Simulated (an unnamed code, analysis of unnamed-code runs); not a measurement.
# Bond-centred H in GaP: charge-transition level, PBE, part 2 of 2

Subject: bond-centred H in GaP. Wanted: its charge-transition level, in one set-up (PBE, 64-site cell, PBE lattice, 420 eV, k: the single point 1/4 1/4 1/4 then 2x2x2 shifted 0.5 0.5 0.5). The model is a cell of 64 host atoms with 1 H put in. The level is the Fermi energy at which two charge states have equal formation energy, after a correction for the images of the charge. A local or semilocal functional is the cheapest first rung.

unnamed code; PBE, 64-site cell, PBE lattice, 420 eV, k: the single point 1/4 1/4 1/4 then 2x2x2 shifted 0.5 0.5 0.5.

So far: Set-up; Relaxation, charge +1.

### Step 3. Single point, charge +1

The relaxed structure is kept, and the final numbers are taken at the final level and k-points.

This step: plane-wave PAW DFT, PBE; single point of a defect supercell.

Contents of point0/input.yaml:

```yaml
crystal:
  lattice:
    - [11.01025696, 0.0, 0.0]
    - [0.0, 0.0, -11.01025696]
    - [0.0, 11.01025696, 0.0]
  atoms:
    - { symbol: Ga, position: [-0.000258221, -0.00013172, 0.000674272] }
    - { symbol: Ga, position: [-0.000388503, 0.249580558, 0.250431019] }
[... 9 atom lines left out ...]
    - { symbol: Ga, position: [0.243045292, 0.243178456, 0.496520451] }
[... 3 atom lines left out ...]
    - { symbol: P, position: [0.354987007, 0.355123958, 0.643965253] }
[... 6 atom lines left out ...]
    - { symbol: P, position: [0.373120798, 0.629325086, 0.370619161] }
[... 3 atom lines left out ...]
    - { symbol: Ga, position: [0.243300283, 0.502697784, 0.757455007] }
[... 3 atom lines left out ...]
    - { symbol: P, position: [0.375343318, 0.625166749, 0.875375599] }
[... 6 atom lines left out ...]
    - { symbol: P, position: [0.629199758, 0.373239941, 0.370618795] }
[... 3 atom lines left out ...]
    - { symbol: Ga, position: [0.502584997, 0.243446898, 0.757445356] }
[... 3 atom lines left out ...]
    - { symbol: P, position: [0.625045467, 0.375477884, 0.875379495] }
[... 10 atom lines left out ...]
    - { symbol: Ga, position: [0.531430744, 0.531547879, 0.470395168] }
    - { symbol: Ga, position: [0.498369369, 0.752551243, 0.7510352] }
[... 2 atom lines left out ...]
    - { symbol: P, position: [0.63006508, 0.630190862, 0.6283663] }
[... 3 atom lines left out ...]
    - { symbol: H, position: [0.4309039, 0.431086729, 0.570697081] }
  host:
    repeats: [2, 2, 2]
    atoms:
      - { symbol: Ga, position: [0.0, 0.0, 0.0] }
      - { symbol: Ga, position: [0.0, 0.5, 0.5] }
      # ... 6 more atoms of the perfect host
total_charge: 1
basis:
  ecutwfc: 420
  xc_grid: 2
hamiltonian:
  xc: pbe
kpoints:
  mp_grid: { grid: [2, 2, 2], shift: [0.5, 0.5, 0.5] }
scf:
  occupations: { method: fermi_dirac, width: 0.01 }
  max_iter: 120
output:
  forces: true
  charged_corrections:
    epsilon: 10.62
    static_epsilon: 12.85
    defect_position: [0.442568, 0.450578, 0.580645]
  eigenvalues: true
checkpoint:
  read: "../relax0.run"
  write: "../point0.run"
  compress: false
  write_wavefunctions: true
  write_every: 100000
```

Command:

```sh
> dft run input.yaml --threads 2 --pin off --max-ram 4710MiB --backend cpu --events-out ev --progress --plain --runs-dir out
```

Numbers of over 12 decimals in the logs are rounded to 6 here.

What it wrote:

```text
[...]
Crystal: 65 atoms, lattice volume = 1334.727 Å³
Basis set: ecut = 420 eV, 26001 PW (Γ), exchange–correlation on 150×150×150 points (8 copies of the dense FFT grid, shifted against one another)
Bands: 353, of which v1, the nominal top of the filled ones, is band 288 counted from 1 (287 counted from 0)
Symmetry: 1 space group operations
[...]
k-points: 4 of 8 (time reversal used)
[...]
iter 1 solved again at ethr=7.73e-6 eV; its pass at ethr=3.10e-3 eV (dr2=4.45e-2 eV) is discarded
[...]
SCF iter   7: F=-145287.898983 eV  HF=-145287.898983 eV  |F-HF|=5.18e-8  |Δ(HF+E_count)|=   7.42e-7  Δρ=1.87e-6  dr2=5.51e-8  ethr=1.74e-11  ⟨swp⟩=4.0  Hψ=6166  notcnv=0
SCF 1 converged in 7 iterations: F = -145287.898983 eV  dr2 = 5.51e-8
[...]
SCF converged after 7 iterations
Free energy (F): -145287.898983 eV
[...]
[... 6 atoms left out ...]
  atom  23  P      0.00768547     0.03015671    -0.03527557
  [... 3 atoms left out ...]
  atom  27  Ga    -0.01175013    -0.02994524     0.00839819
  [... 3 atoms left out ...]
  atom  31  P      0.00829336     0.01032080    -0.01272804
  [... 6 atoms left out ...]
  atom  38  P      0.03532233     0.03014231    -0.00769807
  [... 3 atoms left out ...]
  atom  42  Ga    -0.00910478    -0.03001016     0.01203869
  [... 14 atoms left out ...]
  atom  57  Ga    -0.03743660    -0.01660558     0.03707812
  [... 3 atoms left out ...]
  atom  61  P      0.01437377    -0.03173080    -0.01428879
  [... 3 atoms left out ...]
  atom  65  H      0.02745842    -0.03821148    -0.02751004
  max |Σ_I F_I| component: 1.03e-5 eV/Å
--- Charged-cell corrections in eV (Makov–Payne, q = +1.000 e, ε = 10.620 of the electrons, 12.850 with the ions) ---
[...]
E_corr1          = +0.174705  (monopole, q²α_M/2εL)
  F Makov-Payne    = n/a  (the rows are of the electrons' constant alone; dft place-levels tells what screens the charge)
[...]
--- Band table (eV) ---
[...]
[... further k-points left out ...]
[key lines of the parts left out:]
Fermi energy:    7.342969 eV
```

The job ended after 5.1 min (2 threads of Arm Neoverse V1, shared host; peak memory 3.1 GiB; 10 min of CPU time).

The column dr2 measures how far the density is from self-consistency, as an energy; F and HF (Harris–Foulkes) agree once it is small.

This step gave:

| Item | Value |
| --- | --- |
| free energy | -145287.8990 eV |

The series, run alike:

| run | outcome | energy less the first (eV) | moment (μB) | time |
| --- | --- | --- | --- | --- |
| single point, charge +1 | converged | 0.0000 | 0.00 | 5.1 min |
| single point, charge 0 | converged | 8.1533 | 1.00 | 15 min |

### Step 4. Charge-transition levels

A charged cell feels its images and has its own zero of potential; this step corrects both and places the level between the host's band edges.

This step: place-levels on PBE runs: charge-transition levels with image-charge correction and potential alignment at the atomic sites.

Contents of levels.yaml:

```yaml
host:
  run: host.point.run
  levels_from: { run: edges.run }
states: [point0.run, point1.run]
geometry_from:
  point0.run: relax0.run
  point1.run: relax1.run
  host.point.run: host.relax.run
```

Command:

```sh
> dft place-levels levels.yaml -- --threads 2 --pin off --max-ram 4710MiB
```

What it wrote:

```text
(+1/0) 1.291 eV above the valence edge, 0.291 eV under the conduction edge
  edges by pbe of host.levels_from (edges.run), its mesh sampled to repeats of 27.25 Å (the valence edge +0.221 eV and the conduction edge -0.126 eV from those of the host's own run), gap 1.582 eV; the host is sampled to repeats of 31.14 Å
  the defect's cells are sampled to repeats of 31.14 Å, like sampling
  charge +1: -145287.7519 eV with its correction of +0.147 eV, at epsilon 12.85, aligned at sites: +0.0023 eV, mean over 32 atomic sites at or beyond 5.51 Å from the defect at [0.4426, 0.4506, 0.5806], with -0.000317 for the charge's moments and without [...]
  charge 0: +0.000 eV for its dipole among its images, +0.000 omitted
  of states[0] (point0.run): how wide its charge is, is not read beside other atoms or cores, and a band state would take no correction. [...]
  of states[1] (point1.run): its displacements don't fall off away from the defect: farther atoms stand 0.016 Å off the host's places. [...]
```

Elapsed: 0.19 s, on 2 threads.

Numbers from this step:

* gap: 1.582 eV

### Step 5. What came out

```
static dielectric constant used                   : 12.8
band gap of the host                              : 1.58 eV
(plus 1/0) level below the conduction-band bottom : 0.29 eV
time of the whole chain                           : 39 min on 2 threads
```

What this shows: (+1/0) level below the conduction-band bottom: computed 0.29 eV, measured 0.15 eV (muonium); 0.14 eV deeper than the measurement. The level is counted in a gap of 1.58 eV, and the correction is screened by a dielectric constant of 12.8 from a linear-response run on the host (PBE). Levels hang on the band edges, which semilocal functionals place too close together.

[Logs are printed without paths, hosts, clocks, repeated set-up lines and the standing remarks that a program may print on its own settings, such as how far it seeks lower states.]

[Hosts, paths, dates, database ids (printed as entryN), source tags and the programs' standing remarks are cut or masked in the printed files.]

[For some hosts the program warned that the k-mesh of the response run may be too coarse for force constants and the static dielectric constant; such warnings are not shown here.]
